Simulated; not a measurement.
# Collinear magnetic orders of AlNi3

Wanted: the moments of AlNi3 and the energy of each order that was tried.

Calculated with an electronic-structure code; PBEsol; plane-wave spin-polarised DFT, collinear, default PAW files, self-consistent single point.

### 1. The starting structure

It takes space group Pm-3m (No. 221, cubic). The conventional cell has a = 3.523 Å, b = 3.523 Å, c = 3.523 Å, α = 90.00°, β = 90.00°, γ = 90.00°. Nearest to Al lie 12 Ni at 2.49 Å. Ni has 4 Al at 2.49 Å and 8 Ni at 2.49 Å nearest. Farther neighbours are not listed.

### 2. Start 1: ferro +++

The density is converged from the given moments; the state reached depends on that start.

All moments start parallel, the simplest order.

The input, input.yaml:

```yaml
crystal:
  lattice:
    - [3.5230547267, 0.0, 0.0]
    - [0.0, 3.5230547267, 0.0]
    - [0.0, 0.0, 3.5230547267]
  atoms:
    - { symbol: Al, position: [0.0, 0.0, 0.0] }
    - { symbol: Ni, position: [0.0, 0.5, 0.5], spin: 1.0 }
    - { symbol: Ni, position: [0.5, 0.0, 0.5], spin: 1.0 }
    - { symbol: Ni, position: [0.5, 0.5, 0.0], spin: 1.0 }
magnetization:
  spin_polarized: true
kpoints:
  mp_grid: { grid: [10, 10, 10] }
hamiltonian:
  xc: pbesol
scf:
  occupations: { method: fermi_dirac, width: 0.05 }
checkpoint:
  write: ground.run
  compress: false
  write_wavefunctions: false
  write_every: 100000
```

Started as:

```
> dft run input.yaml --threads 4 --pin off --max-ram 8192MiB --backend cpu --events-out ev --progress --plain --runs-dir out
```

Numbers of over 12 decimals in the logs are rounded to 6 here.

The program printed:

```text
Engine: dft, x86_64-unknown-linux-gnu
Pseudopotentials: kind: paw
Pseudopotential: Al, paw, valence charge 3, recommended cutoff 420 eV (normal), Al.paw
Pseudopotential: Ni, paw, valence charge 18, recommended cutoff 420 eV (normal), Ni.paw
Functional definition: PBEsol
  exchange = pbesol_x
  correlation = pbesol_c
Crystal: 4 atoms, lattice volume = 43.728 Å³
Basis set: ecut = 420 eV, 847 PW (Γ)
Bands: 36, of which v1, the nominal top of the filled ones, is band 29 counted from 1 (28 counted from 0)
Symmetry: 48 space group operations
Space group: Pm-3m (ITA 221), of the structure as read, at distance tolerance 3.5e-5 Å
Magnetic group: BNS 221.92 (UNI 1594), of the structure as read, at distance tolerance 3.5e-5 Å
k-points: 56 of 1000
Non-local potential: Al, projectors of the file, l = 0: 2, l = 1: 2, l = 2: 1
Non-local potential: Ni, projectors of the file, l = 0: 3, l = 1: 2, l = 2: 3, l = 3: 1
PAW form: soft (Blöchl's): semilocal exchange-correlation on the pseudo side does not see the compensation charge
PAW frozen core: Al, regenerated for the run's functional, and the local potential with it (the file was generated under x = pbe(κ = 0.804, μ = 0.219515), c = pbe(β = 0.066725))
PAW frozen core: Ni, regenerated for the run's functional, and the local potential with it (the file was generated under x = pbe(κ = 0.804, μ = 0.219515), c = pbe(β = 0.066725))
PAW one-centre angular grid: Al, 110 points (default); XC on 64 Gauss nodes
PAW one-centre angular grid: Ni, 590 points (default); XC on 64 Gauss nodes
Initial density: superposition of atomic densities (chi_scale 0.1, normalization cell)
Starting moments: Σ|m| = 3 μB on 3 of 4 sites
Initial wavefunctions: pseudopotential atomic-orbital guess
Functional: x = pbesol(κ = 0.804, μ = 0.123457), c = pbesol(β = 0.046)
SCF iter   1: F=—  HF=-17939.034124 eV  |F-HF|=—  |Δ(HF+E_count)|=         —  Δρ=1.22e-1 (↑1.22e-1 ↓4.06e-2)  dr2=3.08e0  dr2_m=2.06e0  M=0.969 μB ∫|m|=1.224 μB  β_m=0.30  ethr=3.10e-3  ⟨swp⟩=5.7  Hψ=14306  notcnv=0  defer=35
Mixer restart at iter 1: flushing history
preconditioner: auto → Kerker (q_TF=auto, 2.852 Å⁻¹)  [metal: Δε(μ)=0.010 eV  Ē_g=7.954 eV  σ=0.050 eV  W_gap=0.05  n_scr=18 (ndim 8)  ℏωp=32.3 eV  f_vac=0.000  D(μ)=2.99/eV (n_scr^D=26)]
spin=Collinear: Kerker preconditioning applied to the charge; magnetization (m = ρ↑ − ρ↓) channel mixes plain (no charge-response kernel on spin).
SCF iter   2: F=—  HF=-17937.932152 eV  |F-HF|=—  |Δ(HF+E_count)|=    1.10e0  Δρ=6.35e-2 (↑3.96e-2 ↓6.35e-2)  dr2=3.64e-1  dr2_m=9.75e-1  M=1.015 μB ∫|m|=1.214 μB  β_m=0.37  ethr=3.10e-3  ⟨swp⟩=2.0  Hψ=7036  notcnv=0  defer=164
SCF iter   3: F=—  HF=-17939.454697 eV  |F-HF|=—  |Δ(HF+E_count)|=    1.52e0  Δρ=4.84e-2 (↑2.46e-2 ↓4.84e-2)  dr2=3.81e-1  dr2_m=4.93e-1  M=0.930 μB ∫|m|=1.128 μB  β_m=0.43  ethr=6.39e-4  ⟨swp⟩=2.1  Hψ=6518  notcnv=0  defer=166
SCF iter   4: F=—  HF=-17941.001338 eV  |F-HF|=—  |Δ(HF+E_count)|=    1.55e0  Δρ=3.36e-2 (↑7.06e-3 ↓3.36e-2)  dr2=4.62e-1  dr2_m=1.31e-1  M=0.741 μB ∫|m|=0.931 μB  β_m=0.74  ethr=6.39e-4  ⟨swp⟩=2.9  Hψ=6787  notcnv=0  defer=174
SCF iter   5: F=—  HF=-17941.145778 eV  |F-HF|=—  |Δ(HF+E_count)|=   1.44e-1  Δρ=2.25e-2 (↑9.12e-3 ↓2.25e-2)  dr2=2.13e-1  dr2_m=2.18e-2  M=0.591 μB ∫|m|=0.728 μB  β_m=0.87  ethr=6.39e-4  ⟨swp⟩=3.1  Hψ=7948  notcnv=0  defer=179
SCF iter   6: F=—  HF=-17941.246184 eV  |F-HF|=—  |Δ(HF+E_count)|=   1.00e-1  Δρ=4.50e-3 (↑2.81e-3 ↓4.50e-3)  dr2=1.08e-2  dr2_m=4.09e-4  M=0.646 μB ∫|m|=0.794 μB  β_m=0.94  ethr=3.74e-4  ⟨swp⟩=2.4  Hψ=6729  notcnv=0  defer=192
SCF iter   7: F=—  HF=-17941.257391 eV  |F-HF|=—  |Δ(HF+E_count)|=   1.12e-2  Δρ=2.44e-3 (↑1.71e-3 ↓2.44e-3)  dr2=4.20e-3  dr2_m=6.01e-5  M=0.660 μB ∫|m|=0.812 μB  β_m=0.87  ethr=1.90e-5  ⟨swp⟩=2.0  Hψ=6195  notcnv=0  defer=192
SCF iter   8: F=—  HF=-17941.257873 eV  |F-HF|=—  |Δ(HF+E_count)|=   4.82e-4  Δρ=6.67e-4 (↑4.05e-4 ↓6.67e-4)  dr2=3.31e-4  dr2_m=7.68e-6  M=0.663 μB ∫|m|=0.817 μB  β_m=0.93  ethr=7.38e-6  ⟨swp⟩=2.0  Hψ=5706  notcnv=0  defer=192
SCF iter   9: F=—  HF=-17941.257904 eV  |F-HF|=—  |Δ(HF+E_count)|=   3.04e-5  Δρ=7.69e-5 (↑3.41e-5 ↓7.69e-5)  dr2=3.34e-6  dr2_m=2.41e-7  M=0.664 μB ∫|m|=0.819 μB  β_m=0.97  ethr=5.80e-7  ⟨swp⟩=2.0  Hψ=5459  notcnv=0  defer=192
SCF iter  10: F=—  HF=-17941.257903 eV  |F-HF|=—  |Δ(HF+E_count)|=   5.48e-7  Δρ=6.24e-5 (↑3.78e-5 ↓6.24e-5)  dr2=2.99e-6  dr2_m=6.36e-8  M=0.664 μB ∫|m|=0.819 μB  β_m=0.98  ethr=5.85e-9  ⟨swp⟩=2.0  Hψ=6718  notcnv=0  defer=192
SCF iter  11: F=—  HF=-17941.257903 eV  |F-HF|=—  |Δ(HF+E_count)|=   2.10e-7  Δρ=3.90e-5 (↑2.12e-5 ↓3.90e-5)  dr2=1.09e-6  dr2_m=3.39e-8  M=0.664 μB ∫|m|=0.819 μB  β_m=0.99  ethr=5.25e-9  ⟨swp⟩=1.0  Hψ=4032  notcnv=0  defer=192
SCF iter  12: F=—  HF=-17941.257903 eV  |F-HF|=—  |Δ(HF+E_count)|=   1.00e-7  Δρ=2.54e-6 (↑8.27e-7 ↓2.54e-6)  dr2=3.27e-9  dr2_m=3.54e-10  M=0.664 μB ∫|m|=0.819 μB  β_m=0.87  ethr=1.92e-9  ⟨swp⟩=2.1  Hψ=5259  notcnv=0  defer=192
SCF iter  13: F=-17941.257903 eV  HF=-17941.257903 eV  |F-HF|=9.82e-11  |Δ(HF+E_count)|=  4.66e-10  Δρ=4.27e-7 (↑4.27e-7 ↓2.31e-7)  dr2=1.32e-10  dr2_m=5.08e-12  M=0.664 μB ∫|m|=0.819 μB  ethr=5.73e-12  ⟨swp⟩=1.5  Hψ=11358  notcnv=0
SCF 1 converged in 13 iterations: F = -17941.257903 eV  dr2 = 1.32e-10
  greatest PAW one-centre occupation: 1.001 electrons in one spin orbital (limit 2), on the Ni atom at site 1 (counted from 0), in its partial waves of l = 1
SCF converged after 13 iterations
Magnetization: 0.6643 μB (28.8321 up, 28.1679 down)
Absolute magnetization: 0.8193 μB (∫|ρ↑−ρ↓|, with the PAW one-centre terms)
Spin contamination: 0.0092 ħ² per cell (⟨S²⟩ above its minimum at these occupations)
Per-site moments (μB) at R_I (Å): [(-0.014565, 1.027610), (0.244421, 1.027610), (0.244421, 1.027610), (0.244421, 1.027610)]
Free energy (F): -17941.257903 eV
Harris-Foulkes:  -17941.257903 eV  (|F-HF|=9.82e-11)
Internal energy: -17941.228173 eV  (E = F + TS)
E sigma→0 (E₀):  -17941.243038 eV
Entropy (-TS):   -0.029730 eV (-7.433 meV/atom)
Fermi energy:    16.302397 eV
--- Per-component energies (eV) ---
  E_band       = -905.584960
  E_kinetic    = 879.910650
  E_local      = -11865.191213  (includes V_loc(G=0)·N_el)
  E_nonlocal   = 1919.622512
  E_hartree    = 5049.207965
  E_xc         = -296.241843
  E_vxc        = -361.599604  (∫ρ·V_xc dr)
  E_paw        = -5240.969331  (= ΣΔE_a)
  E_vpaw       = -1576.746392  (= ΣTr[D̂ρ^β])
  E_aug_tail   = 0.001624  (compensation charges beyond the density's cutoff)
  E_ewald      = -8388.179542
  E_core_change = 0.611006  (= ΣΔE_core)
  E_smearing   = -0.029730  (= −TS)
  E_closure    = 0.000000  (closes the sum)
  Σ components = -17941.257903   (vs F -17941.257903, Δ=0.00e0)
```

The job ended after 2.2 s (4 threads of Intel Xeon 6975P-C (Granite Rapids), shared host; peak memory 0.53 GiB; 7.3 s of CPU time).

Site moment by atom:

```csv
atom,site moment (μB)
Al1,-0.015
Ni2,0.244
Ni3,0.244
Ni4,0.244
```

The run ends ferromagnetic, with moments up to 0.244 μB.

### 3. Run 2 (antiferro q=(0,1/2,1/2) +−+−+−)

Wavevectors q are in fractions of the reciprocal vectors of the first cell as typed.

Now an order with opposed moments, at the same cutoff and smearing.

This order needs a doubled cell of 8 atoms.

input.yaml, the sections that differ from step 2:

```yaml
crystal:
  lattice:
    - [3.5230547267, 0.0, 0.0]
    - [0.0, 7.0461094534, 0.0]
    - [0.0, 3.5230547267, 3.5230547267]
  atoms:
    - { symbol: Al, position: [0.0, 0.0, 0.0] }
    - { symbol: Al, position: [0.0, 0.5, 0.0] }
    - { symbol: Ni, position: [0.0, 0.0, 0.5], spin: 1.0 }
    - { symbol: Ni, position: [0.0, 0.5, 0.5], spin: -1.0 }
    - { symbol: Ni, position: [0.5, 0.75, 0.5], spin: 1.0 }
    - { symbol: Ni, position: [0.5, 0.25, 0.5], spin: -1.0 }
    - { symbol: Ni, position: [0.5, 0.25, 0.0], spin: 1.0 }
    - { symbol: Ni, position: [0.5, 0.75, 0.0], spin: -1.0 }
kpoints:
  mp_grid: { grid: [10, 5, 10] }
# magnetization, hamiltonian, scf, checkpoint: as in step 2
```

The program printed:

```text
[...]
Crystal: 8 atoms, lattice volume = 87.456 Å³
Basis set: ecut = 420 eV, 1719 PW (Γ)
Bands: 72, of which v1, the nominal top of the filled ones, is band 57 counted from 1 (56 counted from 0)
Symmetry: 4 space group operations
[...]
k-points: 108 of 500 (time reversal used)
[...]
Starting moments: Σ|m| = 6 μB on 6 of 8 sites
Starting magnetic order: antiferromagnet; a translation exchanges its spin sublattices: spin-degenerate at every k-point
[...]
SCF iter   1: F=—  HF=-35878.343831 eV  |F-HF|=—  |Δ(HF+E_count)|=         —  Δρ=1.12e-1 (↑1.12e-1 ↓1.12e-1)  dr2=6.31e0  dr2_m=7.45e0  M=0.000 μB ∫|m|=1.246 μB  β_m=0.30  ethr=3.10e-3  ⟨swp⟩=5.3  Hψ=27789  notcnv=0  defer=127
[...]
SCF iter  14: F=-35882.503072 eV  HF=-35882.503072 eV  |F-HF|=1.33e-9  |Δ(HF+E_count)|=   3.29e-9  Δρ=8.43e-7 (↑8.43e-7 ↓8.43e-7)  dr2=1.64e-9  dr2_m=4.84e-12  M=0.000 μB ∫|m|=0.000 μB  ethr=1.47e-11  ⟨swp⟩=1.9  Hψ=19451  notcnv=0
SCF 1 converged in 14 iterations: F = -35882.503072 eV  dr2 = 1.64e-9
[...]
Starting moments: Σ|m| = 6 μB on 6 of 8 sites; this step starts from the density that it was given
[...]
the translation (0, 0.5, 0) carries every atom to within crystal.symmetry.tolerance of an atom of its element with the starting moment reversed, but both spin channels are solved: the run starts from a saved state that isn't shown to keep it, or this solve from the single point that its walk made first
iter 1 solved again at ethr=1.44e-12 eV; its pass at ethr=8.77e-7 eV (dr2=1.64e-9 eV) is discarded
[...]
SCF iter   7: F=-35882.515727 eV  HF=-35882.515727 eV  |F-HF|=4.95e-10  |Δ(HF+E_count)|=  1.46e-11  Δρ=6.24e-7 (↑1.87e-7 ↓6.24e-7)  dr2=2.49e-10  dr2_m=4.17e-11  M=1.329 μB ∫|m|=1.638 μB  ethr=1.00e-12  ⟨swp⟩=1.4  Hψ=45137  notcnv=0
SCF 2 converged in 7 iterations: F = -35882.515727 eV  dr2 = 2.49e-10
[...]
SCF iter   2: F=-35882.515727 eV  HF=-35882.515727 eV  |F-HF|=1.46e-10  |Δ(HF+E_count)|=  9.46e-11  Δρ=4.08e-7 (↑4.08e-7 ↓2.77e-7)  dr2=2.65e-10  dr2_m=2.21e-11  M=1.329 μB ∫|m|=1.638 μB  ethr=1.00e-12  ⟨swp⟩=4.4  Hψ=40312  notcnv=0
SCF 3 converged in 2 iterations: F = -35882.515727 eV  dr2 = 2.65e-10
[...]
WARN: the starting moments were not kept: 3 of 6 ended reversed and 3 kept their direction, counting a site from 0.1 of the cell's largest site moment. The largest reversed, site 5 (counted from 0, in the order of the report's site_moments_mub), started with -1.0 μB and closes at +2.4e-1 μB in its sphere. The starting moments cancel, and the net magnetisation is 1.4e0 μB in size, over 0.1 of its absolute magnetisatio [...]
SCF converged after 2 iterations
Magnetization: 1.3286 μB (57.6643 up, 56.3357 down)
Absolute magnetization: 1.6388 μB (∫|ρ↑−ρ↓|, with the PAW one-centre terms)
[...]
Per-site moments (μB) at R_I (Å): [(-0.014564, 1.027610), (-0.014564, 1.027610), (0.244418, 1.027610), (0.244417, 1.027610), (0.244417, 1.027610), (0.244417, 1.027610), (0.244417, 1.027610), (0.244417, 1.027610)]
Free energy (F): -35882.515727 eV
[...]
Internal energy: -35882.456266 eV  (E = F + TS)
E sigma→0 (E₀):  -35882.485997 eV
Entropy (-TS):   -0.059461 eV (-7.433 meV/atom)
Fermi energy:    16.302412 eV
[...]
--- Band table (eV; the first three rows and the last of 216) ---
  k-point 0 ↑: bands = [... 53 lower, 16.0693, 16.2676, 16.2676, 16.2676, 17.1230, 17.1230, 17.1230, 17.2063, ... 11 higher]
  k-point 1 ↑: bands = [... 53 lower, 15.9695, 15.9695, 16.0222, 16.2677, 16.6416, 17.4279, 17.4402, 17.5824, ... 11 higher]
  k-point 2 ↑: bands = [... 53 lower, 15.7032, 15.7497, 15.8631, 15.8931, 16.2680, 18.1476, 18.1868, 18.4383, ... 11 higher]
  k-point 107 ↓: bands = [... 53 lower, 15.5343, 15.8504, 15.8504, 16.2712, 16.2712, 18.0449, 18.0449, 18.2398, ... 11 higher]
```

Elapsed: 2.1 min, on 4 threads; peak memory 4.4 GiB; 7.9 min of CPU time.

Site moment by atom:

```csv
atom,site moment (μB)
Al1,-0.015
Al2,-0.015
Ni3,0.244
Ni4,0.244
Ni5,0.244
Ni6,0.244
Ni7,0.244
Ni8,0.244
```

The run ends ferromagnetic, with moments up to 0.244 μB; some typed moments turned over.

### 4. Start 3: antiferro q=(0,0,1/2) +−+−+−

The density is converged from the given moments; the state reached depends on that start.

The cell is doubled to 8 atoms to hold this order.

This run holds the same structure in another cell (b 7.046 → 3.523 Å, c 4.982 → 7.046 Å, α 45.0 → 90.0°).

input.yaml, the sections that differ from step 3:

```yaml
crystal:
  lattice:
    - [3.5230547267, 0.0, 0.0]
    - [0.0, 3.5230547267, 0.0]
    - [0.0, 0.0, 7.0461094534]
  atoms:
    - { symbol: Al, position: [0.0, 0.0, 0.0] }
    - { symbol: Al, position: [0.0, 0.0, 0.5] }
    - { symbol: Ni, position: [0.0, 0.5, 0.25], spin: 1.0 }
    - { symbol: Ni, position: [0.0, 0.5, 0.75], spin: -1.0 }
    - { symbol: Ni, position: [0.5, 0.0, 0.25], spin: 1.0 }
    - { symbol: Ni, position: [0.5, 0.0, 0.75], spin: -1.0 }
    - { symbol: Ni, position: [0.5, 0.5, 0.0], spin: 1.0 }
    - { symbol: Ni, position: [0.5, 0.5, 0.5], spin: -1.0 }
kpoints:
  mp_grid: { grid: [10, 10, 5] }
# magnetization, hamiltonian, scf, checkpoint: as in step 3
```

The program printed:

```text
[...]
Crystal: 8 atoms, lattice volume = 87.456 Å³
Basis set: ecut = 420 eV, 1699 PW (Γ)
Bands: 72, of which v1, the nominal top of the filled ones, is band 57 counted from 1 (56 counted from 0)
Symmetry: 8 space group operations
[...]
k-points: 63 of 500 (time reversal used)
[...]
Starting moments: Σ|m| = 6 μB on 6 of 8 sites
[...]
k-point 0 ↑: bands = [... 53 lower, 16.6517, 16.6517, 16.6517, 16.6530, 17.0991, 17.0991, 17.0991, 21.9720, ... 11 higher]
  k-point 1 ↑: bands = [... 53 lower, 16.2749, 16.2828, 16.6505, 16.6518, 16.6529, 17.6436, 17.6436, 20.7009, ... 11 higher]
  k-point 2 ↑: bands = [... 53 lower, 15.9653, 16.0218, 16.1469, 16.6521, 16.6525, 18.5133, 18.5133, 19.5385, ... 11 higher]
  k-point 62 ↓: bands = [... 53 lower, 15.5058, 15.5312, 15.6310, 15.6899, 15.8966, 16.6094, 16.6094, 16.9528, ... 11 higher]
[key lines of the parts left out:]
SCF converged after 2 iterations
Magnetization: -1.3286 μB (56.3357 up, 57.6643 down)
Free energy (F): -35882.515806 eV
Fermi energy:    16.302390 eV
```

Run time: 71 s. Hardware: 4 threads; peak memory 2.8 GiB.

Site moment by atom:

```csv
atom,site moment (μB)
Al1,0.015
Al2,0.015
Ni3,-0.244
Ni4,-0.244
Ni5,-0.244
Ni6,-0.244
Ni7,-0.244
Ni8,-0.244
```

The run ends ferromagnetic, with moments up to 0.244 μB; some typed moments turned over.

[end of part 1 of 2]

[Logs and program files are shortened in this print: banners, set-up blocks, solver, clock and traceback lines can be left out without a mark of their own.]

[Logs are printed without paths, hosts, clocks, repeated set-up lines and the standing remarks that a program may print on its own settings, such as how far it seeks lower states.]

[Hosts, paths, dates, database ids (printed as entryN), source tags and the programs' standing remarks are cut or masked in the printed files.]

[Where a cell is said to come from a database of computed structures, the database is the Materials Project.]
